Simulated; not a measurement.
# Charge state +1 of Br_F in YF3 (Pnma)

Aim: the structure, spin and electronic states of Br_F in YF3 (Pnma) with charge +1. The model is a cell of 64 host atoms with 1 F taken out and 1 Br put in.

Calculated with an electronic-structure code; plane-wave PAW DFT, PBEsol and r2SCAN; relaxation and single points of a defect supercell at fixed charge in a uniform background.

Most raw output is cut from this account.

### 1. The starting structure

The cell holds 64 atoms: 16 Y, 47 F and 1 Br. Cell: a = 9.320 Å, b = 9.320 Å, c = 8.738 Å, α = 90.0°, β = 90.0°, γ = 85.6°. It derives from YF3 (space group Pnma). Nearest the centre at fractional (0.614, 0.449, 0.689): Br58 at 0.00 Å, Y36 at 2.28 Å, Y40 at 2.28 Å, Y37 at 2.30 Å, F47 at 2.50 Å, F42 at 2.56 Å, F22 at 2.57 Å, F28 at 2.58 Å. The cell carries charge +1.

Structure file:

```xyz
64
Lattice="6.3310 6.8394 0.0000 -6.3310 6.8394 0.0000 0.0000 0.0000 8.7381" Properties=species:S:1:pos:R:3 pbc="T T T"
Y    -2.3368    5.1295    4.1010
Y     3.9943    5.1295    4.1010
Y    -0.8287    1.7098    1.9165
Y    -0.8287    8.5492    1.9165
Y     0.8287    5.1295    2.4525
Y     0.8287   11.9689    2.4525
Y    -3.9943    8.5492    0.2680
Y     2.3368    8.5492    0.2680
F     1.0450    2.9878    1.6515
F     1.0450    9.8272    1.6515
F     2.1205    3.8515    3.8360
F     2.1205   10.6909    3.8360
F    -2.1205    7.2712    0.5330
F     4.2105    7.2712    0.5330
F    -1.0450    6.4075    2.7175
F     5.2860    6.4075    2.7175
F    -3.0192    8.5492    2.5753
F     3.3118    8.5492    2.5753
F    -0.1463    5.1295    0.3908
F    -0.1463   11.9689    0.3908
F     0.1463    1.7098    3.9782
F     0.1463    8.5492    3.9782
F    -3.3118    5.1295    1.7937
F     3.0192    5.1295    1.7937
F    -5.2860    7.2712    1.6515
F     1.0450    7.2712    1.6515
F    -4.2105    6.4075    3.8360
F     2.1205    6.4075    3.8360
F    -2.1205    2.9878    0.5330
F    -2.1205    9.8272    0.5330
F    -1.0450    3.8515    2.7175
F    -1.0450   10.6909    2.7175
Y    -2.3368    5.1295    8.4700
Y     3.9943    5.1295    8.4700
Y    -0.8287    1.7098    6.2855
Y    -0.8287    8.5492    6.2855
Y     0.8287    5.1295    6.8216
Y     0.8287   11.9689    6.8216
Y    -3.9943    8.5492    4.6370
Y     2.3368    8.5492    4.6370
F     1.0450    2.9878    6.0206
F     1.0450    9.8272    6.0206
F     2.1205    3.8515    8.2051
F     2.1205   10.6909    8.2051
F    -2.1205    7.2712    4.9020
F     4.2105    7.2712    4.9020
F    -1.0450    6.4075    7.0865
F     5.2860    6.4075    7.0865
F    -3.0192    8.5492    6.9444
F     3.3118    8.5492    6.9444
F    -0.1463    5.1295    4.7598
F    -0.1463   11.9689    4.7598
F     0.1463    1.7098    8.3472
F     0.1463    8.5492    8.3472
F    -3.3118    5.1295    6.1627
F     3.0192    5.1295    6.1627
F    -5.2860    7.2712    6.0206
Br    1.0450    7.2712    6.0206
F    -4.2105    6.4075    8.2051
F     2.1205    6.4075    8.2051
F    -2.1205    2.9878    4.9020
F    -2.1205    9.8272    4.9020
F    -1.0450    3.8515    7.0865
F    -1.0450   10.6909    7.0865
```

Known beforehand: the electronic dielectric constant, (2.82, 2.74, 2.68), and the static one, (10.04, 9.91, 15.72), from a response run on this crystal (DFPT, PBEsol) at that run's own cell.

The cell's shortest repeat is 8.7 Å.

Spin is on, and the cell's moment is fixed at 1 μB.

### 2. Relaxation, PBEsol

Each atom starts 0.05 Å or so off its site in a random direction. Forces are taken at one point at (¼, ¼, ¼). The cell holds 1 electron fewer than the neutral one, with a uniform background that keeps it neutral on the whole. The electron count is odd, so at least one spin is unpaired; this run locks the moment at 1 μB.

qp1_M1.relax/input.yaml reads:

```yaml
crystal:
  lattice:
    - [6.33103595, 6.83936158, 0.0]
    - [-6.33103595, 6.83936158, 0.0]
    - [0.0, 0.0, 4.36903083]
  atoms:
    - { symbol: "Y", position: [0.19045052, 0.55954948, 0.93865484] }
    - { symbol: "Y", position: [0.69045052, 0.05954948, 0.93865484] }
    - { symbol: "Y", position: [0.05954948, 0.19045052, 0.43865484] }
    - { symbol: "Y", position: [0.55954948, 0.69045052, 0.43865484] }
    - { symbol: "Y", position: [0.44045052, 0.30954948, 0.56134516] }
    - { symbol: "Y", position: [0.94045052, 0.80954948, 0.56134516] }
    - { symbol: "Y", position: [0.30954948, 0.94045052, 0.06134516] }
    - { symbol: "Y", position: [0.80954948, 0.44045052, 0.06134516] }
    - { symbol: F, position: [0.30095837, 0.13589913, 0.3780092] }
    - { symbol: F, position: [0.80095837, 0.63589913, 0.3780092] }
    - { symbol: F, position: [0.44904163, 0.11410087, 0.8780092] }
    - { symbol: F, position: [0.94904163, 0.61410087, 0.8780092] }
    - { symbol: F, position: [0.36410087, 0.69904163, 0.1219908] }
    - { symbol: F, position: [0.86410087, 0.19904163, 0.1219908] }
    - { symbol: F, position: [0.38589913, 0.55095837, 0.6219908] }
    - { symbol: F, position: [0.88589913, 0.05095837, 0.6219908] }
    - { symbol: F, position: [0.38655222, 0.86344778, 0.58945129] }
    - { symbol: F, position: [0.88655222, 0.36344778, 0.58945129] }
    - { symbol: F, position: [0.36344778, 0.38655222, 0.08945129] }
    - { symbol: F, position: [0.86344778, 0.88655222, 0.08945129] }
    - { symbol: F, position: [0.13655222, 0.11344778, 0.91054871] }
    - { symbol: F, position: [0.63655222, 0.61344778, 0.91054871] }
    - { symbol: F, position: [0.11344778, 0.63655222, 0.41054871] }
    - { symbol: F, position: [0.61344778, 0.13655222, 0.41054871] }
    - { symbol: F, position: [0.11410087, 0.94904163, 0.3780092] }
    - { symbol: F, position: [0.61410087, 0.44904163, 0.3780092] }
    - { symbol: F, position: [0.13589913, 0.80095837, 0.8780092] }
    - { symbol: F, position: [0.63589913, 0.30095837, 0.8780092] }
    - { symbol: F, position: [0.05095837, 0.38589913, 0.1219908] }
    - { symbol: F, position: [0.55095837, 0.88589913, 0.1219908] }
    - { symbol: F, position: [0.19904163, 0.36410087, 0.6219908] }
    - { symbol: F, position: [0.69904163, 0.86410087, 0.6219908] }
  supercell: [1, 1, 2]
  defects: [{ substitution: { at: 57, symbol: Br } }]
total_charge: 1
basis:
  ecutwfc: 420
  xc_grid: 2
hamiltonian:
  xc: pbesol
kpoints:
  mp_grid: { grid: [1, 1, 1], shift: [0.25, 0.25, 0.25] }
magnetization:
  spin_polarized: true
  initial_magnetization: 1
  spin_locking: { lock_magnetization: hard }
scf:
  occupations: { method: fixed }
  max_iter: 80
output:
  forces: true
  charged_corrections: { epsilon: [2.82, 2.74, 2.68], static_epsilon: [10.04, 9.91, 15.72] }
relax:
  f_tol: 0.02
  max_steps: 80
  random_displacement: { amplitude: 0.05, seed: 3917 }
checkpoint:
  write: "../qp1_M1.relax.run"
  compress: false
  write_wavefunctions: true
  write_every: 100000
```

Run with:

```console
> dft run input.yaml --threads 4 --pin off --max-ram 7536MiB --backend cpu --events-out ev --progress --plain --runs-dir out
```

Wall time 3.3 min (4 threads of Arm Neoverse V2, shared host); peak memory 2.8 GiB; 13 min of CPU time.

Step by step:

```csv
step,energy less that of the first step (eV),largest force component (eV/Å)
1,0.0000,7.5829
2,-3.4643,1.8963
3,-4.3937,0.3363
4,-4.5236,0.1944
5,-4.5512,0.0551
6,-4.5545,0.0264
7,-4.5550,0.0070
```

The atoms that moved most (Å, from the sites as typed, ahead of the random displacement, the mean shift of all atoms taken out):

```csv
atom,dx,dy,dz,length
Y37,-0.111,-0.364,0.235,0.447
Y40,0.032,0.250,-0.346,0.428
Br58,0.332,-0.164,0.029,0.372
F56,0.044,-0.169,0.097,0.200
F12,0.015,0.185,-0.010,0.186
F63,-0.138,-0.115,-0.005,0.180
Y36,-0.119,0.088,0.082,0.169
F18,0.037,0.013,-0.153,0.158
```

The largest force component ends at 0.0070 eV/Å, within the tolerance of 0.02 eV/Å. The energy fell by 4.56 eV, counted from the randomly displaced start.

Neighbours of Br58 at the end:

```csv
atom,distance (Å)
F60,2.456
F28,2.528
F50,2.632
Y37,2.633
Y40,2.634
F56,2.738
F51,2.754
F47,2.761
F42,2.784
Y36,2.801
F22,2.803
```

### 3. Single point on the relaxed structure

The relaxed structure is kept and the sampling changed to a 2×2×2 shifted mesh. This run also reports how far each state near the gap is spread, and the spin density at the nuclei.

The sampling is now a 2×2×2 shifted mesh.

qp1_M1.point/input.yaml reads:

```yaml
crystal:
  checkpoint: "../qp1_M1.relax.run"
  host: checkpoint
total_charge: 1
basis:
  ecutwfc: 420
  xc_grid: 2
hamiltonian:
  xc: pbesol
kpoints:
  mp_grid: { grid: [2, 2, 2], shift: [0.5, 0.5, 0.5] }
magnetization:
  spin_polarized: true
  initial_magnetization: 1
  spin_locking: { lock_magnetization: hard }
scf:
  occupations: { method: fermi_dirac, width: 0.01 }
  max_iter: 80
output:
  forces: true
  eigenvalues: true
  charged_corrections:
    epsilon: [2.82, 2.74, 2.68]
    static_epsilon: [10.04, 9.91, 15.72]
    defect_position: [0.614101, 0.449042, 0.689005]
  eigenstates: { localisation: true }
  populations: true
  efg: {}
checkpoint:
  read: "../qp1_M1.relax.run"
  write: "../qp1_M1.point.run"
  compress: false
  write_wavefunctions: false
  write_every: 100000
```

Wall time 2.5 min (4 threads); peak memory 4.8 GiB; 8.9 min of CPU time.

Under PBEsol at a 2×2×2 shifted mesh the largest force component on this structure is 0.01 eV/Å.

From eigenstates.tsv, first k-point; energies on the run's zero. The participation number counts the atoms that a state is spread over, of 64; bands count from 0.

```csv
spin,band,energy (eV),occupation,participation,largest share on,share
down,249,5.736,1.00,26.6,F24,0.09
down,250,5.755,1.00,23.4,F14,0.10
down,251,5.785,1.00,15.6,F23,0.18
down,252,5.830,1.00,13.4,F52,0.14
down,253,6.337,1.00,5.6,Br58,0.38
down,254,6.736,1.00,3.7,Br58,0.48
down,255,7.546,0.00,2.9,Br58,0.56
down,256,13.404,0.00,4.3,Y40,0.47
down,257,13.497,0.00,8.1,Y37,0.27
down,258,13.698,0.00,7.7,Y36,0.34
down,259,13.839,0.00,22.3,Y37,0.10
up,250,5.744,1.00,24.9,F14,0.08
up,251,5.777,1.00,13.8,F23,0.19
up,252,5.823,1.00,12.8,F52,0.13
up,253,6.168,1.00,6.2,Br58,0.36
up,254,6.565,1.00,3.9,Br58,0.45
up,255,6.741,1.00,3.7,Br58,0.49
up,256,13.387,0.00,4.4,Y40,0.46
up,257,13.474,0.00,7.9,Y37,0.26
up,258,13.680,0.00,7.1,Y36,0.35
up,259,13.831,0.00,22.6,Y37,0.10
up,260,13.867,0.00,12.5,Y36,0.23
```

Under PBEsol at the first k-point of a 2×2×2 shifted mesh, the highest filled state is spin up, spread over 4 of 64 atoms, and the lowest empty one, 0.80 eV above it, is spin down, spread over 3 of 64 atoms.

Löwdin populations of the atoms near the centre, and their excess over far atoms of the same element, which can also hold differences between inequivalent host sites (the log counts sites from 0):

```csv
atom,distance from the centre (Å),electrons,excess
Br58,0.38,6.508,-
Y36,2.44,9.694,0.070
F47,2.54,7.448,0.026
F22,2.57,7.437,0.015
F42,2.59,7.445,0.023
F60,2.65,7.412,-0.010
Y40,2.66,9.757,0.133
F28,2.67,7.411,-0.011
```

The largest moments in the atoms' spheres: Br58 0.45, F60 0.10, F28 0.07, F50 0.06, F51 0.05, F22 0.03 μB.

Contact couplings A = (2/3) μ0 ge μB gN μN ρs / (2S h), for each element's most abundant magnetic isotope:

```csv
atom,isotope,distance from the centre (Å),contact spin density (e/Å³),A (MHz)
F60,19F,2.65,0.311,193.9
F28,19F,2.67,0.195,121.3
F50,19F,2.82,0.181,112.8
F51,19F,2.70,0.120,74.7
F22,19F,2.57,0.0956,59.6
Br58,79Br,0.38,0.172,28.6
F54,19F,2.80,0.0412,25.7
F24,19F,5.14,0.0151,9.4
F56,19F,3.08,-0.00971,-6.1
F47,19F,2.54,-0.00809,-5.0
```

### 4. Single point, r2SCAN

r2SCAN on the same structure is run to see how far the result rests on the functional, though not on the errors that semilocal functionals share; the sampling changes too, to one point at (¼, ¼, ¼), so differences hold both changes.

The sampling is now one point at (¼, ¼, ¼).

qp1_M1.r2scan/input.yaml reads:

```yaml
crystal:
  checkpoint: "../qp1_M1.relax.run"
  host: checkpoint
total_charge: 1
basis:
  ecutwfc: 500
  xc_grid: 2
hamiltonian:
  xc: r2scan
kpoints:
  mp_grid: { grid: [1, 1, 1], shift: [0.25, 0.25, 0.25] }
magnetization:
  spin_polarized: true
  initial_magnetization: 1
  spin_locking: { lock_magnetization: hard }
scf:
  occupations: { method: fermi_dirac, width: 0.01 }
  max_iter: 80
output:
  forces: true
  eigenvalues: true
  charged_corrections:
    epsilon: [2.82, 2.74, 2.68]
    static_epsilon: [10.04, 9.91, 15.72]
    defect_position: [0.614101, 0.449042, 0.689005]
checkpoint:
  write: "../qp1_M1.r2scan.run"
  compress: false
  write_wavefunctions: false
  write_every: 100000
```

Wall time 96 s (4 threads); peak memory 3.3 GiB; 6.3 min of CPU time.

Under r2SCAN at one point at (¼, ¼, ¼) the largest force component on this structure is 0.06 eV/Å. Filled and empty levels lie 1.28 eV apart, against 0.81 eV under PBEsol at the same k-points.

The largest moments in the atoms' spheres: Br58 0.50, F60 0.10, F28 0.07, F50 0.06, F51 0.04, F22 0.03 μB.

From the caveats of place-levels on the PBEsol run of this state at a 2×2×2 shifted mesh, each cut to its opening words:

- charge +1 (1 μB): its displacements don't fall off away from the defect: farther atoms stand 0.059 Å off the host's places

### 5. Summary of results

```json
{
  "charge": "+1",
  "total moment": "1.00 μB, locked in the input",
  "energy gained in the first finished relaxation of this state as set up": "4.56 eV, from the randomly displaced start",
  "largest displacement from the ideal sites (PBEsol)": "0.45 Å",
  "neighbours of Br58 (PBEsol)": "F 2.46, F 2.53, F 2.63, Y 2.63, Y 2.63, F 2.74, F 2.75, F 2.76, F 2.78 Å",
  "correction by place-levels, image charge and alignment (PBEsol)": "0.44 eV",
  "move of Br58 off its site": "0.37 Å",
  "highest filled state at the first k-point": "spin up, spread over 4 of 64 atoms",
  "lowest empty state at the first k-point": "0.80 eV above it, spin down, spread over 3 of 64 atoms",
  "largest moment in an atom's sphere": "0.50 μB on Br58",
  "largest contact hyperfine coupling": "194 MHz (19F, F60)"
}
```

In words: At charge +1 the cell relaxes by 4.56 eV from its start (a figure that depends in part on that start) in its first finished relaxation; after the last one (PBEsol) atoms stand up to 0.45 Å from the ideal sites; at the first k-point the highest filled state is spread over 4 of 64 atoms and the lowest empty one lies 0.80 eV above it. place-levels (PBEsol) holds charge +1 at 1 μB, and puts (+1/0) at 1.38 eV above the valence top, with a gap of 7.89 eV. The energy fell by 4.555 eV from the randomly displaced start; against the sites as typed, Y37 ends farthest off, by 0.45 Å, once the mean shift is taken out. Against a neutral run at the same places, place-levels reads the difference in charge as narrow (1.33 Å where it is widest against the cell, wide from 1.51 Å); the carrier so read can be that of either run. Limits: the images are only 8.7 Å apart; PBEsol makes the gap too small and tends to spread out bound carriers.

[Logs are printed without paths, hosts, clocks, repeated set-up lines and the standing remarks that a program may print on its own settings, such as how far it seeks lower states.]

[Hosts, paths, dates, database ids (printed as entryN), source tags and the programs' standing remarks are cut or masked in the printed files.]

[A defect's name tells the site on which it was built; relaxed atoms can leave that site.]

[For some hosts the program warned that the k-mesh of the response run may be too coarse for force constants and the static dielectric constant; such warnings are not shown here.]
